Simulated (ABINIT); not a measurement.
# PbI2 (P-3m1): G0W0 with ABINIT, start to end, part 2 of 3

Wanted: ground state, empty states, screening and self-energy for PbI2 (P-3m1).

ABINIT 10.8.3; PBE and many-body steps on it, plane waves. Known limits of the many-body steps: not at the basis limit; no spin-orbit coupling; coarse k mesh.

So far. Step 2 (Ground state): The gap is direct, at (0.000, 0.000, 0.500).

## Step 3: Bands along the symmetry lines

Level of this step: DFT, PBE, plane waves, norm-conserving pseudopotentials (ABINIT).

Levels along a band path, at the cheap level, show where the edges lie and whether the meshes to come will hold them.

run.abi

```
acell 3*1.0 Angstrom
rprim 
  4.554999999978 0.000000000005 0.000000000000
  -2.277499999993 3.944745714217 0.000000000000
  0.000000000000 0.000000000000 6.977000000000
ntypat 2
znucl 82 53
natom 3
typat 1 2 2
xred 
  0.000000000000 0.000000000000 0.000000000000
  0.333333333333 0.666666666667 0.265000000000
  0.666666666667 0.333333333333 0.735000000000
pp_dirpath "pseudos"
pseudos "Pb.upf, I.upf"
ecut 34
iscf -2
irdden 1
kptopt 0
nkpt 75
kpt 
  0.00000000 0.00000000 0.00000000
  0.06250000 0.00000000 0.00000000
  0.12500000 0.00000000 0.00000000
  0.18750000 0.00000000 0.00000000
  0.25000000 0.00000000 0.00000000
  0.31250000 0.00000000 0.00000000
  0.37500000 0.00000000 0.00000000
  0.43750000 0.00000000 0.00000000
  0.50000000 0.00000000 0.00000000
  0.47916667 0.04166667 0.00000000
  0.45833333 0.08333333 0.00000000
  0.43750000 0.12500000 0.00000000
  0.41666666 0.16666666 0.00000000
  0.39583333 0.20833333 0.00000000
  0.37500000 0.25000000 0.00000000
  0.35416666 0.29166666 0.00000000
  0.33333333 0.33333333 0.00000000
  0.29166666 0.29166666 0.00000000
  0.25000000 0.25000000 0.00000000
  0.20833333 0.20833333 0.00000000
  0.16666666 0.16666666 0.00000000
  0.12500000 0.12500000 0.00000000
  0.08333333 0.08333333 0.00000000
  0.04166667 0.04166667 0.00000000
  0.00000000 0.00000000 0.00000000
  0.00000000 0.00000000 0.06250000
  0.00000000 0.00000000 0.12500000
  0.00000000 0.00000000 0.18750000
  0.00000000 0.00000000 0.25000000
  0.00000000 0.00000000 0.31250000
  0.00000000 0.00000000 0.37500000
  0.00000000 0.00000000 0.43750000
  0.00000000 0.00000000 0.50000000
  0.06250000 0.00000000 0.50000000
  0.12500000 0.00000000 0.50000000
  0.18750000 0.00000000 0.50000000
  0.25000000 0.00000000 0.50000000
  0.31250000 0.00000000 0.50000000
  0.37500000 0.00000000 0.50000000
  0.43750000 0.00000000 0.50000000
  0.50000000 0.00000000 0.50000000
  0.47916667 0.04166667 0.50000000
  0.45833333 0.08333333 0.50000000
  0.43750000 0.12500000 0.50000000
  0.41666666 0.16666666 0.50000000
  0.39583333 0.20833333 0.50000000
  0.37500000 0.25000000 0.50000000
  0.35416666 0.29166666 0.50000000
  0.33333333 0.33333333 0.50000000
  0.29166666 0.29166666 0.50000000
  0.25000000 0.25000000 0.50000000
  0.20833333 0.20833333 0.50000000
  0.16666666 0.16666666 0.50000000
  0.12500000 0.12500000 0.50000000
  0.08333333 0.08333333 0.50000000
  0.04166667 0.04166667 0.50000000
  0.00000000 0.00000000 0.50000000
  0.50000000 0.00000000 0.50000000
  0.50000000 0.00000000 0.43750000
  0.50000000 0.00000000 0.37500000
  0.50000000 0.00000000 0.31250000
  0.50000000 0.00000000 0.25000000
  0.50000000 0.00000000 0.18750000
  0.50000000 0.00000000 0.12500000
  0.50000000 0.00000000 0.06250000
  0.50000000 -0.00000000 0.00000000
  0.33333333 0.33333333 0.50000000
  0.33333333 0.33333333 0.43750000
  0.33333333 0.33333333 0.37500000
  0.33333333 0.33333333 0.31250000
  0.33333333 0.33333333 0.25000000
  0.33333333 0.33333333 0.18750000
  0.33333333 0.33333333 0.12500000
  0.33333333 0.33333333 0.06250000
  0.33333333 0.33333333 0.00000000
istwfk *1
nband 43
nbdbuf 2
tolwfr 1e-08
nstep 40
prtwf 0
prtvol 0
indata_prefix "in"
outdata_prefix "out"
tmpdata_prefix "tmp"
```

Command:

```sh
$ OMP_NUM_THREADS=1 mpirun -n 8 abinit run.abi > log
```

Numbers of over 12 decimals in the logs are rounded to 6 here.

The log of the run:

```text
.Version 10.8.3 of ABINIT. v10.8.2 released Aug 2026.

 Symmetries : space group P-3 m 1 (#164); Bravais hP (primitive hexag.)
[... echo of the input left out ...]
== DATASET  1 ==================================================================
-   mpi_nproc: 8, omp_nthreads: 1 (-1 if OMP is not activated)

--- !DatasetInfo
iteration_state: {dtset: 1, }
dimensions: {natom: 3, nkpt: 75, mband: 43, nsppol: 1, nspinor: 1, nspden: 1, mpw: 8051, }
cutoff_energies: {ecut:  34.0, pawecutdg:  -1.0, }
electrons: {nelect:   7.20000000E+01, charge:   0.00000000E+00, occopt:   1.00000000E+00, tsmear:   1.00000000E-02, }

 Real(R)+Recip(G) space primitive vectors, cartesian coordinates (Bohr,Bohr^-1):
 R(1)=  8.6077025  0.0000000  0.0000000  G(1)=  0.1161750  0.0670737  0.0000000
 R(2)= -4.3038513  7.4544890  0.0000000  G(2)=  0.0000000  0.1341474  0.0000000
 R(3)=  0.0000000  0.0000000 13.1846192  G(3)=  0.0000000  0.0000000  0.0758460
 Unit cell volume ucvol=  8.4600459E+02 bohr^3
 Angles (23,13,12)=  9.00000000E+01  9.00000000E+01  1.20000000E+02 degrees

 getcut: wavevector=  0.0000  0.0000  0.0000  ngfft=  48  48  72
         ecut(hartree)=     34.000   => boxcut(ratio)=   2.08046

--- Pseudopotential description ------------------------------------------------
- Pb Generated using ONCVPSP code by D. R. Hamann
- 82.00000  22.00000  220131                  znucl, zion, pspdat
12 -101130 3 -1 1692                          pspcod,pspxc,lmax,lloc,mmax
     nproj     2     2     2     1
  pspatm : epsatm=   27.21822286
         --- l  ekb(1:nproj) -->
             0   15.655587    1.914583
             1    7.187683    1.168328
             2    3.424574    0.432546
             3    9.337611
 pspatm: atomic psp has been read  and splines computed

- I Generated using ONCVPSP code by D. R. Hamann
- 53.00000  25.00000  220131                  znucl, zion, pspdat
12 -101130 3 -1 1188                          pspcod,pspxc,lmax,lloc,mmax
     nproj     2     2     2     2
  pspatm : epsatm=   25.72445091
         --- l  ekb(1:nproj) -->
[...]
pspatm: atomic psp has been read  and splines computed

--------------------------------------------------------------------------------

================================================================================
 prteigrs : about to open file out_EIG
 Non-SCF case, kpt    1 (  0.00000  0.00000  0.00000), residuals and eigenvalues=
  8.42E-09  7.67E-09  6.80E-09  2.50E-09  5.55E-09  3.16E-09  7.14E-09  3.06E-09
  5.74E-09  5.17E-09  3.42E-09  6.36E-09  6.52E-09  3.13E-09  4.22E-09  2.12E-09
  3.15E-09  1.76E-09  3.07E-09  6.95E-09  1.49E-09  8.28E-09  6.11E-09  8.71E-09
[...]
-6.2912E+00 -6.2912E+00 -4.9632E+00 -4.3328E+00 -4.3328E+00 -4.3327E+00
 -4.3327E+00 -4.3327E+00 -4.3327E+00 -2.8205E+00 -2.8204E+00 -2.8204E+00
 -1.4620E+00 -1.4620E+00 -1.4620E+00 -1.4610E+00 -1.4610E+00 -1.4605E+00
[...]
4.3991E-01
 Non-SCF case, kpt    3 (  0.12500  0.00000  0.00000), residuals and eigenvalues=
[...]
4.4198E-01
[...]
Non-SCF case, kpt   74 (  0.33333  0.33333  0.06250), residuals and eigenvalues=
[...]
4.8474E-01
 Non-SCF case, kpt   75 (  0.33333  0.33333  0.00000), residuals and eigenvalues=
[...]
5.3294E-02  5.3294E-02  6.0739E-02  8.6482E-02  8.6482E-02  1.2048E-01
  3.0444E-01  3.0444E-01  3.1484E-01  3.8340E-01  4.1121E-01  4.1121E-01
  4.8421E-01

--- !ResultsGS
iteration_state: {dtset: 1, }
comment   : Summary of ground state results
lattice_vectors:
- [  8.6077025,   0.0000000,   0.0000000, ]
- [ -4.3038513,   7.4544890,   0.0000000, ]
- [  0.0000000,   0.0000000,  13.1846192, ]
lattice_lengths: [   8.60770,    8.60770,   13.18462, ]
lattice_angles: [ 90.000,  90.000, 120.000, ] # degrees, (23, 13, 12)
lattice_volume:   8.4600459E+02
convergence: {deltae:  0.000E+00, res2:  0.000E+00, residm:  9.999E-09, diffor:  0.000E+00, }
etotal    :  -8.34905228E+02
entropy   :   0.00000000E+00
fermie    :   1.45798531E-01
cartesian_stress_tensor: null
pressure_GPa: null
xred      :
- [  0.0000E+00,   0.0000E+00,   0.0000E+00, Pb]
- [  3.3333E-01,   6.6667E-01,   2.6500E-01,  I]
- [  6.6667E-01,   3.3333E-01,   7.3500E-01,  I]
cartesian_forces: null
force_length_stats: {min: null, max: null, mean: null, }

 Integrated electronic density in atomic spheres:
 ------------------------------------------------
 Atom  Sphere_radius  Integrated_density
[...]
================================================================================

 ----iterations are completed or convergence reached----

 Mean square residual over all n,k,spin=   49.741E-10; max=  99.993E-10
 reduced coordinates (array xred) for    3 atoms
[...]
cartesian coordinates (angstrom) at end:
    1      0.000000     0.000000     0.000000
    2     -2.67e-12     2.629830     1.848905
    3      2.277500     1.314915     5.128095
 length scales=  1.889726125908  1.889726125908  1.889726125908 bohr
              =  1.000000000000  1.000000000000  1.000000000000 angstroms
 prteigrs : about to open file out_EIG
 Eigenvalues (hartree) for nkpt=  75  k points:
 kpt#   1, nband= 43, wtk=  1.00000, kpt=  0.0000  0.0000  0.0000 (reduced coord)
[...]
kpt#   2, nband= 43, wtk=  1.00000, kpt=  0.0625  0.0000  0.0000 (reduced coord)
[...]
kpt#   3, nband= 43, wtk=  1.00000, kpt=  0.1250  0.0000  0.0000 (reduced coord)
[...]
kpt#  74, nband= 43, wtk=  1.00000, kpt=  0.3333  0.3333  0.0625 (reduced coord)
[...]
0.41194    0.41194    0.48474
 kpt#  75, nband= 43, wtk=  1.00000, kpt=  0.3333  0.3333  0.0000 (reduced coord)
[...]
-0.44567   -0.44567   -0.44558   -0.27394   -0.27394   -0.12938    0.05329    0.05329
   0.06074    0.08648    0.08648    0.12048    0.30444    0.30444    0.31484    0.38340
   0.41121    0.41121    0.48421

== END DATASET(S) ==============================================================
================================================================================

 -outvars: echo values of variables after computation  --------
            nband          43
             nkpt          75
          spgroup         164
 [... the other variables as echoed above ...]

 Calculation completed.
```

Elapsed: 46 s, on 8 MPI ranks of AMD EPYC 9R45, shared host; peak memory 1.1 GiB; 6.1 min of CPU time.

This step gave:

```yaml
gap: 2.233 eV
k_of_the_valence_top: 0, 0, 0.5
k_of_the_conduction_bottom: 0, 0, 0.5
least_direct_gap: 2.233 eV
```

The gap is 2.233 eV, as in the run before at this level.

Electronic bands along the path, in eV, zero at the top of the highest filled band:

| point | band 33 | band 34 | band 35 | band 36 | band 37 | band 38 | band 39 | band 40 |
| --- | --- | --- | --- | --- | --- | --- | --- | --- |
| Γ | -1.02 | -0.93 | -0.93 | -0.71 | 2.48 | 3.38 | 3.38 | 6.42 |
| halfway | -1.71 | -0.76 | -0.73 | -0.23 | 2.85 | 3.65 | 3.75 | 5.90 |
| M | -2.09 | -1.56 | -0.78 | -0.38 | 2.89 | 3.72 | 4.76 | 5.13 |
| halfway | -2.29 | -1.50 | -1.30 | -0.50 | 3.61 | 3.98 | 4.69 | 5.60 |
| K | -2.31 | -1.61 | -1.61 | -0.69 | 4.32 | 4.32 | 4.60 | 6.47 |
| halfway | -1.38 | -1.31 | -0.73 | -0.27 | 3.35 | 3.54 | 3.87 | 6.18 |
| Γ | -1.02 | -0.93 | -0.93 | -0.71 | 2.48 | 3.38 | 3.38 | 6.42 |
| halfway | -1.11 | -0.82 | -0.82 | -0.27 | 2.36 | 3.28 | 3.28 | 6.56 |
| A | -1.16 | -0.76 | -0.76 | 0.00 | 2.23 | 3.19 | 3.19 | 6.47 |
| halfway | -1.54 | -1.35 | -0.97 | -0.44 | 3.17 | 3.79 | 4.03 | 6.12 |
| L | -1.73 | -1.34 | -1.14 | -0.66 | 3.25 | 3.77 | 4.17 | 5.85 |
| halfway | -2.20 | -0.93 | -0.85 | -0.39 | 3.39 | 3.70 | 3.99 | 6.40 |
| H | -2.66 | -0.77 | -0.77 | -0.08 | 3.39 | 3.39 | 4.19 | 7.10 |
| halfway | -1.77 | -1.18 | -1.07 | -0.21 | 3.19 | 3.89 | 4.07 | 6.21 |
| A | -1.16 | -0.76 | -0.76 | 0.00 | 2.23 | 3.19 | 3.19 | 6.47 |
| jump to L | -1.73 | -1.34 | -1.14 | -0.66 | 3.25 | 3.77 | 4.17 | 5.85 |
| halfway | -2.00 | -1.13 | -0.95 | -0.73 | 3.12 | 3.94 | 4.19 | 5.47 |
| M | -2.09 | -1.56 | -0.78 | -0.38 | 2.89 | 3.72 | 4.76 | 5.13 |
| jump to H | -2.66 | -0.77 | -0.77 | -0.08 | 3.39 | 3.39 | 4.19 | 7.10 |
| halfway | -2.51 | -1.16 | -1.16 | -0.37 | 3.84 | 3.84 | 4.40 | 6.70 |
| K | -2.31 | -1.61 | -1.61 | -0.69 | 4.32 | 4.32 | 4.60 | 6.47 |

## Step 4: Empty states on the mesh, 3×3×2 mesh, 199 bands

The sums over transitions need many empty states on a uniform mesh; this step solves for them.

run.abi

```
acell 3*1.0 Angstrom
rprim 
  4.554999999978 0.000000000005 0.000000000000
  -2.277499999993 3.944745714217 0.000000000000
  0.000000000000 0.000000000000 6.977000000000
ntypat 2
znucl 82 53
natom 3
typat 1 2 2
xred 
  0.000000000000 0.000000000000 0.000000000000
  0.333333333333 0.666666666667 0.265000000000
  0.666666666667 0.333333333333 0.735000000000
pp_dirpath "pseudos"
pseudos "Pb.upf, I.upf"
ecut 34
ngkpt 3 3 2
nshiftk 1
shiftk 0 0 0
kptopt 1
chksymbreak 0
iscf -2
irdden 1
istwfk *1
nband 199
nbdbuf 18
tolwfr 1e-09
nstep 60
prtvol 0
indata_prefix "in"
outdata_prefix "out"
tmpdata_prefix "tmp"
```

The log of the run:

```text
.Version 10.8.3 of ABINIT. v10.8.2 released Aug 2026.

 Symmetries : space group P-3 m 1 (#164); Bravais hP (primitive hexag.)
[... echo of the input left out ...]
== DATASET  1 ==================================================================
-   mpi_nproc: 8, omp_nthreads: 1 (-1 if OMP is not activated)
-    --> not optimal distribution: autoparal keyword recommended in input file <--

--- !DatasetInfo
iteration_state: {dtset: 1, }
dimensions: {natom: 3, nkpt: 6, mband: 199, nsppol: 1, nspinor: 1, nspden: 1, mpw: 8051, }
cutoff_energies: {ecut:  34.0, pawecutdg:  -1.0, }
electrons: {nelect:   7.20000000E+01, charge:   0.00000000E+00, occopt:   1.00000000E+00, tsmear:   1.00000000E-02, }

 Real(R)+Recip(G) space primitive vectors, cartesian coordinates (Bohr,Bohr^-1):
 R(1)=  8.6077025  0.0000000  0.0000000  G(1)=  0.1161750  0.0670737  0.0000000
 R(2)= -4.3038513  7.4544890  0.0000000  G(2)=  0.0000000  0.1341474  0.0000000
 R(3)=  0.0000000  0.0000000 13.1846192  G(3)=  0.0000000  0.0000000  0.0758460
 Unit cell volume ucvol=  8.4600459E+02 bohr^3
 Angles (23,13,12)=  9.00000000E+01  9.00000000E+01  1.20000000E+02 degrees

 getcut: wavevector=  0.0000  0.0000  0.0000  ngfft=  48  48  72
         ecut(hartree)=     34.000   => boxcut(ratio)=   2.08046

--- Pseudopotential description ------------------------------------------------
- Pb Generated using ONCVPSP code by D. R. Hamann
- 82.00000  22.00000  220131                  znucl, zion, pspdat
12 -101130 3 -1 1692                          pspcod,pspxc,lmax,lloc,mmax
     nproj     2     2     2     1
  pspatm : epsatm=   27.21822286
         --- l  ekb(1:nproj) -->
             0   15.655587    1.914583
             1    7.187683    1.168328
             2    3.424574    0.432546
             3    9.337611
 pspatm: atomic psp has been read  and splines computed

- I Generated using ONCVPSP code by D. R. Hamann
- 53.00000  25.00000  220131                  znucl, zion, pspdat
12 -101130 3 -1 1188                          pspcod,pspxc,lmax,lloc,mmax
     nproj     2     2     2     2
  pspatm : epsatm=   25.72445091
         --- l  ekb(1:nproj) -->
[...]
pspatm: atomic psp has been read  and splines computed

--------------------------------------------------------------------------------

================================================================================
 prteigrs : about to open file out_EIG
 Non-SCF case, kpt    1 (  0.00000  0.00000  0.00000), residuals and eigenvalues=
  3.67E-10  3.74E-10  4.60E-10  7.77E-10  9.24E-10  2.33E-10  9.05E-10  1.61E-10
  1.47E-10  6.80E-10  3.68E-10  5.89E-10  6.92E-10  1.36E-10  7.03E-10  1.21E-10
  9.56E-10  1.14E-10  7.85E-10  7.83E-11  1.34E-10  8.73E-10  9.59E-11  8.53E-10
[...]
1.81E-05  4.88E-05  1.29E-04  9.00E-05  3.30E-04  9.67E-05  1.03E-03
 -6.2912E+00 -6.2912E+00 -4.9632E+00 -4.3328E+00 -4.3328E+00 -4.3327E+00
 -4.3327E+00 -4.3327E+00 -4.3327E+00 -2.8205E+00 -2.8204E+00 -2.8204E+00
 -1.4620E+00 -1.4620E+00 -1.4620E+00 -1.4610E+00 -1.4610E+00 -1.4605E+00
[...]
2.3530E+00  2.4044E+00  2.4104E+00  2.4104E+00  2.4169E+00  2.4169E+00
  2.4415E+00  2.4415E+00  2.4538E+00  2.4610E+00  2.4681E+00  2.4743E+00
  2.5108E+00
 prteigrs : prtvol=0 or 1, do not print more k-points.

--- !ResultsGS
iteration_state: {dtset: 1, }
comment   : Summary of ground state results
lattice_vectors:
- [  8.6077025,   0.0000000,   0.0000000, ]
- [ -4.3038513,   7.4544890,   0.0000000, ]
- [  0.0000000,   0.0000000,  13.1846192, ]
lattice_lengths: [   8.60770,    8.60770,   13.18462, ]
lattice_angles: [ 90.000,  90.000, 120.000, ] # degrees, (23, 13, 12)
lattice_volume:   8.4600459E+02
convergence: {deltae:  0.000E+00, res2:  0.000E+00, residm:  9.944E-10, diffor:  0.000E+00, }
etotal    :  -8.34905228E+02
entropy   :   0.00000000E+00
fermie    :   1.45798531E-01
cartesian_stress_tensor: null
pressure_GPa: null
xred      :
- [  0.0000E+00,   0.0000E+00,   0.0000E+00, Pb]
- [  3.3333E-01,   6.6667E-01,   2.6500E-01,  I]
- [  6.6667E-01,   3.3333E-01,   7.3500E-01,  I]
cartesian_forces: null
force_length_stats: {min: null, max: null, mean: null, }

 Integrated electronic density in atomic spheres:
 ------------------------------------------------
 Atom  Sphere_radius  Integrated_density
[...]
================================================================================

 ----iterations are completed or convergence reached----

 Mean square residual over all n,k,spin=   45.646E-11; max=  99.442E-11
 reduced coordinates (array xred) for    3 atoms
[...]
0.333333333333      0.666666666667      0.265000000000
       0.666666666667      0.333333333333      0.735000000000

 cartesian coordinates (angstrom) at end:
    1      0.000000     0.000000     0.000000
    2     -2.67e-12     2.629830     1.848905
    3      2.277500     1.314915     5.128095
 length scales=  1.889726125908  1.889726125908  1.889726125908 bohr
              =  1.000000000000  1.000000000000  1.000000000000 angstroms
 prteigrs : about to open file out_EIG
 Eigenvalues (hartree) for nkpt=   6  k points:
 kpt#   1, nband=199, wtk=  0.05556, kpt=  0.0000  0.0000  0.0000 (reduced coord)
[...]
2.20523    2.23108    2.24353    2.27996    2.31583    2.31583    2.31687    2.31687
   2.34680    2.35305    2.35305    2.40437    2.41044    2.41045    2.41688    2.41689
   2.44145    2.44150    2.45383    2.46105    2.46809    2.47429    2.51085
 prteigrs : prtvol=0 or 1, do not print more k-points.

== END DATASET(S) ==============================================================
================================================================================

 -outvars: echo values of variables after computation  --------
            nband         199
             nkpt           6
          spgroup         164
 [... the other variables as echoed above ...]

 Calculation completed.
```

The job ended after 54 s (8 MPI ranks; peak memory 0.91 GiB; 7.1 min of CPU time).

Numbers from this step:

* gap: 2.233 eV
* k of the valence top: 0, 0, 0.5
* k of the conduction bottom: 0, 0, 0.5
* least direct gap: 2.233 eV
* k points computed: 6
* lowest point of the top converged band, above the valence top: 56.7025 eV

On this mesh the gap is 2.233 eV.

(Continued in part 3 of 3.)

[Paths, hosts, dates, memory and timing lines, banners, echoed tables and standing remarks are left out of the program output.]

[Logs are printed without paths, hosts, clocks, repeated set-up lines and the standing remarks that a program may print on its own settings, such as how far it seeks lower states.]

[Runs of the session that timed out or met a known fault of the program may be left out.]

[Hosts, paths, dates, database ids (printed as entryN), source tags and the programs' standing remarks are cut or masked in the printed files.]

[G0W0 gaps are taken among the corrected bands and points alone; a level outside them can change the order at an edge.]

[Where the unnamed code stands beside ABINIT at settings called matched, ABINIT's density can come from a denser mesh and the files from another edition; pairs whose starting gaps differed by over 0.03 eV were left out, so agreement reads better than it is.]
